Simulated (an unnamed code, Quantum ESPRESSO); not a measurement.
# Bands by layer and vacuum level of trilayer T-MoS2, part 6 of 7

How far below the vacuum do the levels of trilayer T-MoS2 lie, and where along the normal do they sit?

The unnamed code and Quantum ESPRESSO 7.5; DFT, PBEsol, plane-wave PAW, default files, scalar-relativistic (the session's first sound run).

So far, work function, upper face (eV): step 2 (relaxation, PBEsol) 5.17; step 3 (bands by layer, PBEsol) 5.17; step 4 (with spin–orbit coupling, PBEsol spin-orbit) 5.18; step 6 (Quantum ESPRESSO: planar potential) 5.18.

## (8) Quantum ESPRESSO: bands

Level of this step: DFT, PBEsol, plane waves, ultrasoft GBRV pseudopotentials, scalar-relativistic (Quantum ESPRESSO).

The bands are solved at chosen points on the fixed potential, and their plane-wave coefficients give each state's share by layer.

The input, bands.in:

```
&control
  calculation = 'bands'
  prefix = 'pes'
  outdir = './tmp'
  pseudo_dir = './pp'
  verbosity = 'high'
/
&system
  ibrav = 0
  nat = 9
  ntyp = 2
  ecutwfc = 40.0
  ecutrho = 200.0
  occupations = 'smearing'
  nbnd = 49
  smearing = 'fd'
  degauss = 0.00147
/
&electrons
  conv_thr = 9e-09
  mixing_beta = 0.3
  electron_maxstep = 120
  mixing_mode = 'local-TF'
  diago_full_acc = .true.
/
ATOMIC_SPECIES
S 32.0600 s_pbesol_v1.4.uspp.F.UPF
Mo 95.9500 mo_pbesol_v1.uspp.F.UPF
CELL_PARAMETERS angstrom
 3.171000000 0.000000000 0.000000000
 -1.585500000 2.746166555 0.000000000
 0.000000000 0.000000000 30.287491667
ATOMIC_POSITIONS crystal
S 0.666666667 0.333333333 0.740106516
Mo -0.000000000 0.000000000 0.688350864
S 0.333333333 0.666666667 0.636535038
S 0.000000000 -0.000000000 0.551720157
Mo 0.333333333 0.666666667 0.500000000
S 0.666666667 0.333333333 0.448279843
S 0.333333333 0.666666667 0.363464962
Mo 0.666666667 0.333333333 0.311649136
S 0.000000000 0.000000000 0.259893484
K_POINTS crystal
48
 0.33333333 0.33333333 0.00000000 1
 0.31666667 0.31666667 0.00000000 1
 0.30000000 0.30000000 0.00000000 1
 0.28333333 0.28333333 0.00000000 1
 0.26666667 0.26666667 0.00000000 1
 0.25000000 0.25000000 0.00000000 1
 ! [... 40 more points ...]
 0.36666667 0.26666667 0.00000000 1
 0.35000000 0.30000000 0.00000000 1
```

Command:

```sh
$ OMP_NUM_THREADS=1 mpirun -n 8 pw.x -nk 8 -in bands.in > bands.out
```

What it wrote:

```text
[banner, memory and clock lines left out]
Program PWSCF v.7.5 starts

          URL

     Atomic positions and unit cell read from directory:
     ./tmp/pes.save/

     Message from routine setup:
     using ibrav=0 with symmetry is DISCOURAGED, use correct ibrav instead

     G-vector sticks info

     bravais-lattice index     =            0
     lattice parameter (alat)  =       5.9923  a.u.
     unit-cell volume          =    1779.8484 (a.u.)^3
     number of atoms/cell      =            9
     number of atomic types    =            2
     number of electrons       =        78.00
     number of Kohn-Sham states=           49
     kinetic-energy cutoff     =      40.0000  Ry
     charge density cutoff     =     200.0000  Ry
     Exchange-correlation= SLA  PW   PSX  PSC
                           (   1   4  10   8   0   0   0)

     celldm(1)=   5.992322  celldm(2)=   0.000000  celldm(3)=   0.000000
     celldm(4)=   0.000000  celldm(5)=   0.000000  celldm(6)=   0.000000

     crystal axes: (cart. coord. in units of alat)
               a(1) = (   1.000000   0.000000   0.000000 )
               a(2) = (  -0.500000   0.866025   0.000000 )
               a(3) = (   0.000000   0.000000   9.551401 )

     reciprocal axes: (cart. coord. in units 2 pi/alat)
               b(1) = (  1.000000  0.577350 -0.000000 )
               b(2) = (  0.000000  1.154701  0.000000 )
               b(3) = (  0.000000 -0.000000  0.104697 )

     PseudoPot. # 1 for S  read from file:
     ./pp/s_pbesol_v1.4.uspp.F.UPF
     Pseudo is Ultrasoft + core correction, Zval =  6.0
     Generated by new atomic code, or converted to UPF format
     Using radial grid of  907 points,  6 beta functions with:
                l(1) =   0
                l(2) =   0
                l(3) =   1
                l(4) =   1
                l(5) =   2
                l(6) =   2
     Q(r) pseudized with  8 coefficients,  rinner =    1.300   1.300   1.300
                                                       1.300   1.300

     PseudoPot. # 2 for Mo read from file:
     ./pp/mo_pbesol_v1.uspp.F.UPF
     Pseudo is Ultrasoft + core correction, Zval = 14.0
     Generated by new atomic code, or converted to UPF format
     Using radial grid of  889 points,  6 beta functions with:
                l(1) =   0
                l(2) =   0
                l(3) =   1
                l(4) =   1
                l(5) =   2
                l(6) =   2
     Q(r) pseudized with  6 coefficients,  rinner =    1.000   1.000   1.000
                                                       1.000   1.000

     atomic species   valence    mass     pseudopotential
     S                 6.00    32.06000     S ( 1.00)
     Mo               14.00    95.95000     Mo( 1.00)

     12 Sym. Ops., with inversion, found ( 6 have fractional translation)

                                    s                        frac. trans.

      isym =  1     identity

 cryst.   s( 1) = (     1          0          0      )
                  (     0          1          0      )
                  (     0          0          1      )

 cart.    s( 1) = (  1.0000000 -0.0000000  0.0000000 )
                  (  0.0000000  1.0000000  0.0000000 )
                  (  0.0000000  0.0000000  1.0000000 )

      isym =  2     180 deg rotation - cart. axis [1,0,0]

 cryst.   s( 2) = (     1          0          0      )    f =(  0.3333333 )
                  (    -1         -1          0      )       ( -0.3333333 )
                  (     0          0         -1      )       (  0.0000000 )

 cart.    s( 2) = (  1.0000000 -0.0000000  0.0000000 )    f =(  0.5000000 )
                  (  0.0000000 -1.0000000  0.0000000 )       ( -0.2886751 )
                  (  0.0000000  0.0000000 -1.0000000 )       (  0.0000000 )

      isym =  3     120 deg rotation - cryst. axis [0,0,1]

 cryst.   s( 3) = (     0          1          0      )
                  (    -1         -1          0      )
                  (     0          0          1      )

 cart.    s( 3) = ( -0.5000000 -0.8660254  0.0000000 )
                  (  0.8660254 -0.5000000  0.0000000 )
                  (  0.0000000  0.0000000  1.0000000 )

      isym =  4     120 deg rotation - cryst. axis [0,0,-1]

 cryst.   s( 4) = (    -1         -1          0      )
                  (     1          0          0      )
                  (     0          0          1      )

 cart.    s( 4) = ( -0.5000000  0.8660254  0.0000000 )
                  ( -0.8660254 -0.5000000  0.0000000 )
                  (  0.0000000  0.0000000  1.0000000 )

      isym =  5     180 deg rotation - cryst. axis [0,1,0]

 cryst.   s( 5) = (    -1         -1          0      )    f =(  0.3333333 )
                  (     0          1          0      )       ( -0.3333333 )
                  (     0          0         -1      )       (  0.0000000 )

 cart.    s( 5) = ( -0.5000000 -0.8660254  0.0000000 )    f =(  0.5000000 )
                  ( -0.8660254  0.5000000  0.0000000 )       ( -0.2886751 )
                  (  0.0000000  0.0000000 -1.0000000 )       (  0.0000000 )

      isym =  6     180 deg rotation - cryst. axis [1,1,0]

 cryst.   s( 6) = (     0          1          0      )    f =(  0.3333333 )
                  (     1          0          0      )       ( -0.3333333 )
                  (     0          0         -1      )       (  0.0000000 )

 cart.    s( 6) = ( -0.5000000  0.8660254  0.0000000 )    f =(  0.5000000 )
                  (  0.8660254  0.5000000  0.0000000 )       ( -0.2886751 )
                  (  0.0000000  0.0000000 -1.0000000 )       (  0.0000000 )

      isym =  7     inversion

 cryst.   s( 7) = (    -1          0          0      )    f =(  0.3333333 )
                  (     0         -1          0      )       ( -0.3333333 )
                  (     0          0         -1      )       (  0.0000000 )

 cart.    s( 7) = ( -1.0000000  0.0000000  0.0000000 )    f =(  0.5000000 )
                  (  0.0000000 -1.0000000  0.0000000 )       ( -0.2886751 )
                  (  0.0000000  0.0000000 -1.0000000 )       (  0.0000000 )

      isym =  8     inv. 180 deg rotation - cart. axis [1,0,0]

 cryst.   s( 8) = (    -1          0          0      )
                  (     1          1          0      )
                  (     0          0          1      )

 cart.    s( 8) = ( -1.0000000  0.0000000  0.0000000 )
                  (  0.0000000  1.0000000  0.0000000 )
                  (  0.0000000  0.0000000  1.0000000 )

      isym =  9     inv. 120 deg rotation - cryst. axis [0,0,1]

 cryst.   s( 9) = (     0         -1          0      )    f =(  0.3333333 )
                  (     1          1          0      )       ( -0.3333333 )
[...]
8        Mo     tau(   8) = (  0.6666667  0.3333333  0.3116491  )
         9        S      tau(   9) = (  0.0000000  0.0000000  0.2598935  )

     number of k points=    48  Fermi-Dirac smearing, width (Ry)=  0.0015
                       cart. coord. in units 2pi/alat
        k(    1) = (   0.3333333   0.5773503   0.0000000), wk =   0.0416667
        k(    2) = (   0.3166667   0.5484828   0.0000000), wk =   0.0416667
        k(    3) = (   0.3000000   0.5196152   0.0000000), wk =   0.0416667
        k(    4) = (   0.2833333   0.4907477   0.0000000), wk =   0.0416667
        k(    5) = (   0.2666667   0.4618802   0.0000000), wk =   0.0416667
        k(    6) = (   0.2500000   0.4330127   0.0000000), wk =   0.0416667
        k(    7) = (   0.2333333   0.4041452   0.0000000), wk =   0.0416667
        k(    8) = (   0.2166667   0.3752777   0.0000000), wk =   0.0416667
        k(    9) = (   0.2000000   0.3464102   0.0000000), wk =   0.0416667
        k(   10) = (   0.1833333   0.3175426   0.0000000), wk =   0.0416667
        k(   11) = (   0.1666667   0.2886751   0.0000000), wk =   0.0416667
        k(   12) = (   0.1500000   0.2598076   0.0000000), wk =   0.0416667
        k(   13) = (   0.1333333   0.2309401   0.0000000), wk =   0.0416667
        k(   14) = (   0.1166667   0.2020726   0.0000000), wk =   0.0416667
        k(   15) = (   0.1000000   0.1732051   0.0000000), wk =   0.0416667
        k(   16) = (   0.0833333   0.1443376   0.0000000), wk =   0.0416667
[...]
cryst. coord.
[...]
k(   41) = (   0.4666667   0.0666667   0.0000000), wk =   0.0416667
        k(   42) = (   0.4500000   0.1000000   0.0000000), wk =   0.0416667
        k(   43) = (   0.4333333   0.1333333   0.0000000), wk =   0.0416667
        k(   44) = (   0.4166667   0.1666667   0.0000000), wk =   0.0416667
        k(   45) = (   0.4000000   0.2000000   0.0000000), wk =   0.0416667
        k(   46) = (   0.3833333   0.2333333   0.0000000), wk =   0.0416667
        k(   47) = (   0.3666667   0.2666667   0.0000000), wk =   0.0416667
        k(   48) = (   0.3500000   0.3000000   0.0000000), wk =   0.0416667

     Dense  grid:    85211 G-vectors     FFT dimensions: (  27,  27, 270)

     Smooth grid:    60567 G-vectors     FFT dimensions: (  27,  27, 240)

     The potential is recalculated from file :
     ./tmp/pes.save/charge-density

     negative rho (up, down):  3.321E-03 0.000E+00
     Starting wfcs are   63 randomized atomic wfcs

     Band Structure Calculation
     Davidson diagonalization with overlap

     Computing kpt #:     1  of     6 on this pool

     Computing kpt #:     2  of     6 on this pool

     Computing kpt #:     3  of     6 on this pool

     Computing kpt #:     4  of     6 on this pool

     Computing kpt #:     5  of     6 on this pool

     Computing kpt #:     6  of     6 on this pool

     ethr =  1.15E-11,  avg # of iterations = 62.1

     End of band structure calculation

          k = 0.3333 0.5774 0.0000 (  7686 PWs)   bands (ev):

   -56.8857 -56.8857 -56.8497 -31.1920 -31.1920 -31.1919 -31.1919 -31.1528
   -31.1528 -30.9375 -30.9375 -30.9150  -8.0750  -8.0743  -8.0558  -8.0558
    -7.9824  -7.9824  -1.2695  -1.2695  -1.0327  -0.9605  -0.9431  -0.9090
    -0.9090  -0.7705  -0.7705   0.0117   0.3771   0.3771   0.8664   0.8664
     0.9389   1.4558   1.4558   1.6385   4.9214   4.9214   5.2499   5.2923
     5.5194   5.5194   5.5878   5.5878   5.6007   7.6061   7.6061   7.9567
     8.0172

          k = 0.3167 0.5485 0.0000 (  7692 PWs)   bands (ev):

   -56.8858 -56.8858 -56.8498 -31.2104 -31.2104 -31.1714 -31.1714 -31.1713
   -31.1322 -30.9378 -30.9378 -30.9154  -8.1309  -8.1096  -8.0748  -8.0148
    -7.9721  -7.9697  -1.3797  -1.2967  -1.0961  -1.0669  -0.9983  -0.8550
    -0.7340  -0.6555  -0.6485  -0.0358   0.3795   0.4062   0.8488   0.8556
     0.9851   1.3948   1.4945   1.6880   4.8278   4.9298   5.1916   5.2383
     5.4088   5.4122   5.7034   5.7528   5.7703   7.3815   7.6522   7.9963
     8.0263

          k = 0.3000 0.5196 0.0000 (  7704 PWs)   bands (ev):

   -56.8864 -56.8864 -56.8504 -31.2247 -31.2247 -31.1856 -31.1504 -31.1504
   -31.1112 -30.9389 -30.9389 -30.9164  -8.2111  -8.1709  -8.1032  -8.0185
    -7.9687  -7.9497  -1.5034  -1.3939  -1.2506  -1.0868  -0.9559  -0.8203
    -0.5264  -0.4746  -0.4217  -0.1049   0.3296   0.5201   0.8153   0.8520
[...]
8.1525

          k = 0.2833 0.4907 0.0000 (  7672 PWs)   bands (ev):

[...]
8.3033

          k = 0.2667 0.4619 0.0000 (  7668 PWs)   bands (ev):

[...]
8.4264

          k = 0.2500 0.4330 0.0000 (  7630 PWs)   bands (ev):

[...]
8.5017

          k = 0.2333 0.4041 0.0000 (  7636 PWs)   bands (ev):

[...]
8.5183

          k = 0.2167 0.3753 0.0000 (  7614 PWs)   bands (ev):

[...]
8.4725

          k = 0.2000 0.3464 0.0000 (  7602 PWs)   bands (ev):

[...]
8.3687

          k = 0.1833 0.3175 0.0000 (  7590 PWs)   bands (ev):

[...]
8.2180

          k = 0.1667 0.2887 0.0000 (  7584 PWs)   bands (ev):

[...]
8.0369

          k = 0.1500 0.2598 0.0000 (  7570 PWs)   bands (ev):

[...]
7.8457

          k = 0.1333 0.2309 0.0000 (  7594 PWs)   bands (ev):

[...]
7.6681

          k = 0.1167 0.2021 0.0000 (  7574 PWs)   bands (ev):

[...]
7.6073

          k = 0.1000 0.1732 0.0000 (  7554 PWs)   bands (ev):

[...]
7.5926

          k = 0.0833 0.1443 0.0000 (  7568 PWs)   bands (ev):

[...]
7.5910

[...]
k = 0.4667 0.3464 0.0000 (  7626 PWs)   bands (ev):

[...]
8.8294

          k = 0.4500 0.3753 0.0000 (  7640 PWs)   bands (ev):

[...]
8.8371

          k = 0.4333 0.4041 0.0000 (  7648 PWs)   bands (ev):

[...]
8.8280

          k = 0.4167 0.4330 0.0000 (  7662 PWs)   bands (ev):

[...]
8.8017

          k = 0.4000 0.4619 0.0000 (  7666 PWs)   bands (ev):

[...]
8.7512

          k = 0.3833 0.4907 0.0000 (  7672 PWs)   bands (ev):

[...]
8.6314

          k = 0.3667 0.5196 0.0000 (  7692 PWs)   bands (ev):

[...]
1.0643   1.3601   1.4686   1.8531   4.5464   4.7454   4.9370   5.3949
     5.5394   5.6295   5.7770   5.8279   5.9313   7.2628   7.4398   7.7868
     8.3811

          k = 0.3500 0.5485 0.0000 (  7704 PWs)   bands (ev):

   -56.8858 -56.8858 -56.8498 -31.2117 -31.2117 -31.1726 -31.1703 -31.1703
   -31.1311 -30.9378 -30.9378 -30.9153  -8.1357  -8.1104  -8.0828  -8.0077
    -7.9652  -7.9633  -1.3738  -1.3290  -1.1529  -1.0636  -0.9601  -0.8161
    -0.7813  -0.6557  -0.6111  -0.0222   0.3284   0.4478   0.8145   0.8746
     1.0028   1.4334   1.4340   1.7111   4.7756   4.9179   5.1536   5.2873
     5.4583   5.5656   5.6458   5.6760   5.7559   7.4390   7.5836   7.9372
     8.1049

     XML data file, pseudopotentials, collected wavefunctions

```

[end of part 6 of 7]

[Logs are printed without paths, hosts, clocks, repeated set-up lines and the standing remarks that a program may print on its own settings, such as how far it seeks lower states.]

[Hosts, paths, dates, database ids (printed as entryN), source tags and the programs' standing remarks are cut or masked in the printed files.]

[Maps of the electrostatic potential energy from the unnamed code leave out the sawtooth potential of an applied field or a dipole correction, so their vacuum need not be flat; work functions include it.]
